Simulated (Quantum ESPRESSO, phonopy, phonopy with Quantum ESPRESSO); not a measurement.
# CaSe (Fm-3m): a volume series of phonon spectra, part 8 of 8

Aim: how the vibrations of CaSe shift with volume, and the expansion that follows.

What experiment has found for this phase:
- heat capacity C_P per formula unit 48.1 J/mol/K near room temperature (given in “High-Throughput Prediction of Finite-Temperature Properties using the Quasi-Harmonic Approximation”, 2016, arXiv:1603.06924)

Quantum ESPRESSO 7.5; DFT LDA, scalar-relativistic, plane waves, GBRV ultrasoft pseudopotentials.

So far. Step 21 (Ground state at this cell, V/V0 0.97): The run ends at a pressure of 1.86 GPa. Step 22 (Born charges and dielectric tensor): The Born charges sum to zero within 0.044 e; the rest is removed before use. Acoustic frequencies in this log differ from zero by the error of the sum rule, which ph.x does not impose.

The database entry behind the starting cell differs from later determinations by our own check (0.1 to 0.3 % short, probably kX units), so it need not match the best structure at ambient conditions.

### Step 24. Lattice dynamics at this volume, V/V0 0.97

This step: DFT LDA, scalar-relativistic, plane waves, GBRV ultrasoft pseudopotentials (phonopy with Quantum ESPRESSO 4.10.0 / 7.5).

Wall time 2.1 min (8 threads of Arm Neoverse V1, shared host).

Phonopy, LO-TO term from ph.x's tensors. The phonon branches at the labelled points (cm⁻¹):

```csv
point,branch 1,branch 2,branch 3,branch 4,branch 5,branch 6
Γ,0,0,0,204,204,277
halfway,69,69,147,212,212,230
X,83,83,123,211,211,225
halfway,88,99,121,208,214,225
U,102,115,129,197,221,226
jump to K,102,115,129,197,221,226
halfway,79,114,138,173,218,258
Γ,0,0,0,204,204,277
halfway,88,88,118,193,193,274
L,134,134,168,174,174,271
halfway,119,120,149,185,205,248
W,107,107,138,194,223,223
halfway,92,110,119,205,216,225
X,83,83,123,211,211,225
```

The phonon branches as a text plot (rows in cm⁻¹):

```
    271 |**                      *******************
    260 |  **                   *                   **
    248 |    *                **                      *
    237 |                   **                         *
    225 |     **   *************                        *********
    213 |    *************      *****                  **    ****
    202 |****          ****          *******         **     ***
    190 |                  *     ****       ***     * ******
    179 |                       *              *******
    167 |                   ****                ****
    156 |       **          ****               *    **
    144 |     **  *        *                 **       ****
    133 |          **     * *****               *****     ***
    121 |    *       ******                 *  *     **      ****
    110 |               *  *    ***          **        *******
     98 |              * ** **                             ** *
     87 |  **     *******     ** **        **                ****
     75 |       **              *  **
     63 |     **                 ****    ***
     52 |    *                           **
     40 | ***                      ***
     29 |                            *  *
     17 | *                          *
      6 |*                            **
         Γ           X  U|K            Γ         L        W     X
```

No mode is imaginary beyond numerical noise along the path. The highest zone-centre mode (no LO–TO term) moved by +6.3 % for a volume change of -3.0 %.

The time given is that of the 2 pw.x runs on displaced cells behind this step.

### Step 25. Ground state at this cell, V/V0 1.05

A tight ground state at this cell gives the energy of this member; its pressure is the stress at this cutoff, which can carry an offset from the finite basis.

This step: DFT LDA, scalar-relativistic, plane waves, GBRV ultrasoft pseudopotentials (Quantum ESPRESSO 7.5).

System of this step: CaSe. The structure is cubic, space group Fm-3m (No. 225). Conventional cell: a = 5.887 Å, b = 5.887 Å, c = 5.887 Å, α = 90.00°, β = 90.00°, γ = 90.00°. Nearest to Ca lie 6 Se at 2.94 Å. Nearest to Se lie 6 Ca at 2.94 Å. Farther neighbours and most contacts between anions are not listed.

scf.in reads:

```
 &control
    calculation='scf',
    prefix='x',
    outdir='./tmp',
    pseudo_dir='./pseudo',
    tprnfor=.true.,
    tstress=.true.,
 /
 &system
    ibrav=0,
    nat=2,
    ntyp=2,
    ecutwfc=40.0,
    ecutrho=240.0,
    occupations='fixed',
    nbnd=10,
 /
 &electrons
    conv_thr=1.0d-12,
    mixing_beta=0.7,
    electron_maxstep=100,
 /
ATOMIC_SPECIES
 Ca     40.0780  Ca.upf
 Se     78.9710  Se.upf
CELL_PARAMETERS angstrom
     0.000000000    2.943389345    2.943389345
     2.943389345    0.000000000    2.943389345
     2.943389345    2.943389345    0.000000000
ATOMIC_POSITIONS crystal
 Ca     0.000000000   0.000000000   0.000000000
 Se     0.500000000   0.500000000   0.500000000
K_POINTS automatic
 6 6 6 0 0 0
```

Command:

```sh
OMP_NUM_THREADS=1 mpirun -n 8 pw.x -nk 8 -in scf.in > scf.out
```

The program printed:

```text
[banner, memory and clock lines left out]
Program PWSCF v.7.5

     Message from routine setup:
     using ibrav=0 with symmetry is DISCOURAGED, use correct ibrav instead

     G-vector sticks info

     bravais-lattice index     =            0
     lattice parameter (alat)  =       7.8661  a.u.
     unit-cell volume          =     344.1674 (a.u.)^3
     number of atoms/cell      =            2
     number of atomic types    =            2
     number of electrons       =        16.00
[...]
atom    2 type  2   force =    -0.00000000    0.00000000   -0.00000000

     Total force =     0.000000     Total SCF correction =     0.000000

     Computing stress (Cartesian axis) and pressure

          total   stress  (Ry/bohr**3)                   (kbar)     P=      -25.40
  -0.00017264  -0.00000000  -0.00000000          -25.40       -0.00       -0.00
  -0.00000000  -0.00017264  -0.00000000           -0.00      -25.40       -0.00
  -0.00000000  -0.00000000  -0.00017264           -0.00       -0.00      -25.40

     XML data file, charge density, pseudopotentials, collected wavefunctions
[key lines of the parts left out:]
!    total energy              =    -118.40486602 Ry
convergence has been achieved in  13 iterations
```

It took 2.7 s on 8 MPI ranks; 20 s of CPU time.

The run ends at a pressure of -2.54 GPa.

### Step 26. Born charges and dielectric tensor

In a polar crystal the Born charges and ε∞ give the long-range dipole term that a finite supercell misses. They are those of this k-mesh and were not tested on a denser one; where the gap is small they converge slowly, and the LO modes with them.

ph.in reads:

```
phonons
 &inputph
    prefix='x',
    outdir='./tmp',
    fildyn='x.dyn',
    tr2_ph=1.0d-18,
    epsil=.true.,
 /
0.000000000 0.000000000 0.000000000
```

scf.in is that of step 25.

Command:

```sh
OMP_NUM_THREADS=1 mpirun -n 8 ph.x -nk 8 -in ph.in > ph.out
```

The program printed:

```text
[banner, memory and clock lines left out]
Program PHONON v.7.5

     ./tmp/x.save/

     IMPORTANT: XC functional enforced from input :
     Exchange-correlation= PZ
                           (   1   1   0   0   0   0   0)
     Any further DFT definition will be discarded
     Please, verify this is what you really want

     G-vector sticks info

     Reading collected, re-writing distributed wavefunctions in ./tmp/

     Number and degeneracy of irreps per q-point
       N         xq(1)         xq(2)         xq(3)   N irreps
[...]
freq (    1) =      -0.265919 [THz] =      -8.870100 [cm-1]
     freq (    2) =      -0.265919 [THz] =      -8.870100 [cm-1]
     freq (    3) =      -0.265919 [THz] =      -8.870100 [cm-1]
     freq (    4) =       5.141153 [THz] =     171.490391 [cm-1]
     freq (    5) =       5.141153 [THz] =     171.490391 [cm-1]
     freq (    6) =       5.141153 [THz] =     171.490391 [cm-1]
 **************************************************************************

     Mode symmetry, O_h (m-3m)  point group:

     freq (   1-   3) =         -8.9  [cm-1]   --> T_1u G_15  G_4- I
     freq (   4-   6) =        171.5  [cm-1]   --> T_1u G_15  G_4- I
```

Elapsed: 33 s, on 8 MPI ranks; 4.3 min of CPU time.

ε∞:

```
6.06 0.00 0.00
0.00 6.06 0.00
0.00 0.00 6.06
```

The Born charges sum to zero within 0.036 e; the rest is removed before use. Acoustic frequencies in this log differ from zero by the error of the sum rule, which ph.x does not impose.

### Step 27. A displaced supercell

One atom (for the harmonic constants) or a pair of atoms (for the cubic ones) is moved by a few hundredths of an ångström; the forces on all atoms give a column of force constants. The threshold is tight because the forces are small.

System of this step: CaSe. Symmetry: Imm2, No. 44, orthorhombic system. Conventional cell: a = 8.325 Å, b = 11.774 Å, c = 8.325 Å, α = 90.00°, β = 90.00°, γ = 90.00°. Ca has 6 Se at 2.93 to 2.96 Å nearest. Nearest to Ca lie 6 Se at 2.94 Å. Ca has 6 Se at 2.94 Å nearest. Nearest to Se lie 6 Ca at 2.94 Å. Farther neighbours and most contacts between anions are not listed.

disp-00001.in reads:

```
 &control
    calculation='scf',
    prefix='x',
    outdir='./tmp',
    pseudo_dir='./pseudo',
    tprnfor=.true.,
    disk_io='none',
 /
 &system
    ibrav=0,
    nat=16,
    ntyp=2,
    ecutwfc=40.0,
    ecutrho=240.0,
    occupations='fixed',
    nbnd=66,
 /
 &electrons
    conv_thr=1.0d-11,
    mixing_beta=0.7,
    electron_maxstep=100,
 /
ATOMIC_SPECIES
 Ca     40.0780  Ca.upf
 Se     78.9710  Se.upf
CELL_PARAMETERS angstrom
     0.000000000    5.886778690    5.886778690
     5.886778690    0.000000000    5.886778690
     5.886778690    5.886778690    0.000000000
ATOMIC_POSITIONS crystal
 Ca     0.002402356   0.000000000   0.000000000
 Ca     0.500000000   0.000000000   0.000000000
 Ca     0.000000000   0.500000000   0.000000000
 Ca     0.500000000   0.500000000   0.000000000
 Ca     0.000000000   0.000000000   0.500000000
 Ca     0.500000000   0.000000000   0.500000000
 Ca     0.000000000   0.500000000   0.500000000
 Ca     0.500000000   0.500000000   0.500000000
 Se     0.250000000   0.250000000   0.250000000
 Se     0.750000000   0.250000000   0.250000000
 Se     0.250000000   0.750000000   0.250000000
 Se     0.750000000   0.750000000   0.250000000
 Se     0.250000000   0.250000000   0.750000000
 Se     0.750000000   0.250000000   0.750000000
 Se     0.250000000   0.750000000   0.750000000
 Se     0.750000000   0.750000000   0.750000000
K_POINTS automatic
 3 3 3 0 0 0
```

Command:

```sh
OMP_NUM_THREADS=1 mpirun -n 4 pw.x -nk 4 -in disp-00001.in > disp-00001.out
```

The program printed:

```text
[banner, memory and clock lines left out]
Program PWSCF v.7.5

     Message from routine setup:
     using ibrav=0 with symmetry is DISCOURAGED, use correct ibrav instead

     G-vector sticks info

     bravais-lattice index     =            0
     lattice parameter (alat)  =      15.7323  a.u.
     unit-cell volume          =    2753.3392 (a.u.)^3
     number of atoms/cell      =           16
     number of atomic types    =            2
     number of electrons       =       128.00
[...]
atom    1 type  1   force =     0.00000000   -0.00242422   -0.00242422
     atom    2 type  1   force =    -0.00000000    0.00065475    0.00065475
     atom    3 type  1   force =     0.00054329   -0.00001504    0.00011131
[...]
atom   15 type  2   force =     0.00000450    0.00008406    0.00008406
     atom   16 type  2   force =     0.00000006    0.00000430    0.00000430

     Total force =     0.004022     Total SCF correction =     0.000004
     Message from routine punch:
     Nothing written, as per user request (disk_io='none')
[key lines of the parts left out:]
!    total energy              =    -947.23886745 Ry
convergence has been achieved in  13 iterations
```

Wall time 2 min (4 MPI ranks).

### Step 28. Phonons, V/V0 1.05

This step: DFT LDA, scalar-relativistic, plane waves, GBRV ultrasoft pseudopotentials (phonopy with Quantum ESPRESSO 4.10.0 / 7.5).

Run time: 2 min. Hardware: 8 threads; 15 min of CPU time.

No mode is imaginary beyond numerical noise along the path. The highest zone-centre mode (no LO–TO term) moved by -10.1 % for a volume change of +5.0 %.

The time given is that of the 2 pw.x runs on displaced cells behind this step.

### Step 29. How the modes move with volume

This step: DFT LDA, scalar-relativistic, plane waves, GBRV ultrasoft pseudopotentials (phonopy 4.10.0).

This step gave:

```yaml
share_of_modes_with_a_negative_grueneisen_parameter: 0.001
```

Mean Grüneisen, by row:

```csv
T (K),heat-capacity-weighted mean,root mean square
50,1.147,1.332
100,1.359,1.517
200,1.426,1.569
300,1.438,1.579
500,1.444,1.584
800,1.446,1.585
```

Table of mean mode Grueneisen parameter by wavenumber:

```csv
wavenumber (cm⁻¹),mean mode Grueneisen parameter
4,-
13,-
22,0.175
31,1.66
40,0.649
49,1.14
58,0.637
67,0.664
76,0.914
85,0.519
94,0.748
103,0.854
112,1.03
120,1.17
129,1.19
138,1.21
147,1.32
156,1.62
165,2.13
174,2.14
183,2.11
192,2.1
201,2.1
210,2.06
218,1.77
227,1.49
236,1.3
245,1.18
254,1.15
263,1.12
```

Volume series, by row:

```csv
V/V0,V (Å³/atom),pressure (GPa),E - E0 (meV/atom),gap (eV),zero-point energy (meV/atom),lowest on the path (cm⁻¹),highest at Gamma without the LO-TO term (cm⁻¹)
0.97,23.56,1.862,4.275,1.615,30.67,0,203.5
0.985,23.92,0.892,1.084,1.661,29.96,0,197.4
1,24.29,-0.005,0,1.705,29.27,0,191.3
1.015,24.65,-0.835,0.838,1.747,28.59,0,185.4
1.03,25.01,-1.603,3.54,1.786,27.92,0,179.6
1.05,25.5,-2.54,9.735,1.835,27.05,0,171.9
```

Table of optical frequency at Gamma without the LO-TO term, mode 4 by V/V0:

```csv
V/V0,"optical frequency at Gamma without the LO-TO term, mode 4 (cm⁻¹)"
0.9700,203
0.9850,197
1.0000,191
1.0150,185
1.0300,180
1.0500,172
```

Grüneisen at points, by row:

```csv
point,branch,frequency (cm⁻¹),mode Grüneisen parameter
Γ,4,191.3,2.08
Γ,6,267.6,1.13
X,1,83.3,-0.01
X,3,122.7,0
X,4,197.8,2.22
X,6,210.1,2.32
U,1,98.6,1.01
U,2,115.3,0.05
U,3,125.5,0.86
U,4,184.5,2.25
U,5,209.5,1.81
U,6,211.8,2.19
K,1,98.6,1.01
K,2,115.3,0.05
K,3,125.5,0.86
K,4,184.5,2.25
K,5,209.5,1.81
K,6,211.8,2.19
L,1,127.2,1.8
L,3,161.9,1.18
L,4,163.4,2.07
L,6,262.2,1.08
W,1,107.3,0.05
W,3,131.8,1.6
W,4,183.8,1.79
W,5,209.1,2.17
```

### Step 30. Quasi-harmonic fit by phonopy

This step gave:

```yaml
volume_expansion_coefficient_at_300_k: 43.53 1e-6/K
isothermal_bulk_modulus_at_300_k: 54.07 GPa
c_p_at_300_k: 24.22 J/mol-atom/K
grueneisen_parameter_at_300_k: 1.472
```

Table of energy (each curve on its own zero) by volume; values in meV/atom:

```csv
volume (Å³/atom),static,F at 0 K,F at 300 K,F at 900 K
23.557,4.27,6.03,8.83,17.2
23.922,1.08,2.14,3.87,9.04
24.286,0,0.36,1,2.89
24.650,0.84,0.52,0.06,-1.37
25.015,3.54,2.55,0.96,-3.83
25.500,9.74,7.88,4.76,-4.5
```

Phonopy-qha, vinet fit of F(V) at each temperature; no electronic free energy. Qha vinet, by row:

```csv
T (K),fitted volume (Å³/atom),alpha_V (1e-6/K),B_T (GPa),C_P (J/mol-atom/K),Grueneisen
100,24.46,27.37,56.02,16.61,1.359
150,24.5,35.75,55.55,20.75,1.424
200,24.55,39.76,55.06,22.62,1.449
250,24.6,42.03,54.57,23.61,1.463
300,24.65,43.53,54.07,24.22,1.472
350,24.7,44.64,53.58,24.63,1.479
400,24.76,45.53,53.09,24.93,1.486
450,24.82,46.31,52.6,25.18,1.491
500,24.88,47,52.11,25.38,1.497
550,24.93,47.65,51.62,25.56,1.502
600,24.99,48.27,51.14,25.73,1.508
650,25.05,48.86,50.66,25.88,1.513
700,25.12,49.44,50.18,26.03,1.518
750,25.18,50.01,49.71,26.17,1.523
800,25.24,50.58,49.23,26.32,1.528
```

Volume expansion coefficient, phonopy-qha, Vinet against temperature:

```csv
temperature (K),"volume expansion coefficient, phonopy-qha, Vinet (1e-6/K)"
75,19.9
100,27.4
150,35.8
175,38.1
225,41.0
250,42.0
275,42.8
325,44.1
350,44.6
375,45.1
425,45.9
450,46.3
500,47
525,47.3
550,47.6
600,48.3
625,48.6
650,48.9
700,49.4
725,49.7
775,50.3
800,50.6
```

The fit gives a volume expansion of 43.5 × 10⁻⁶/K at 300 K.

### Step 31. Results

```json
{"volume expansion coefficient at 300 K": "43.53 1e-6/K", "isothermal bulk modulus at 300 K": "54.07 GPa", "C_P at 300 K": "24.22 J/mol-atom/K", "Grüneisen parameter at 300 K": "1.472", "mean mode Grüneisen parameter at 300 K": "1.44"}
```

In words: Near room temperature CaSe expands by 43.5 × 10⁻⁶/K in volume by LDA, with C_P = 24.2 J/(mol K) per mole of atoms and B_T = 54.1 GPa. The q-mesh is coarse, and the expansion can converge slowly with it. The table stops at 800 K because beyond it the fitted volume comes within 1 % of the largest computed cell, where the fit loses its support. C_P at room temperature is 97 % of the classical 3R an atom. A measured heat capacity per formula unit near room temperature is 48.1 J/mol/K (arXiv:1603.06924); the calculated 48.4 J/mol/K differs by +1 %. The heat-capacity-weighted Grüneisen parameter goes from 1.15 at 50 K to 1.45 at 800 K. Weighting γ by the density of states and each mode's heat capacity at 300 K, modes below 90 cm⁻¹ give about 5 % of the sum of γC that drives the expansion, those up to 180 cm⁻¹ 47 % and the rest 48 %. Among the labelled points γ is largest for branch 6 at X (210 cm⁻¹, 2.3) and most negative for branch 1 at X (83.3 cm⁻¹, -0.01). The supercell is small: only its own wavevectors are exact, and branches between them are interpolated and can be misplaced.

[Logs are printed without paths, hosts, clocks, repeated set-up lines and the standing remarks that a program may print on its own settings, such as how far it seeks lower states.]

[Hosts, paths, dates, database ids (printed as entryN), source tags and the programs' standing remarks are cut or masked in the printed files.]

[A step with changed settings may run another functional than the one named; its input shows which.]

[Of the runs on displaced cells, only some may be shown.]
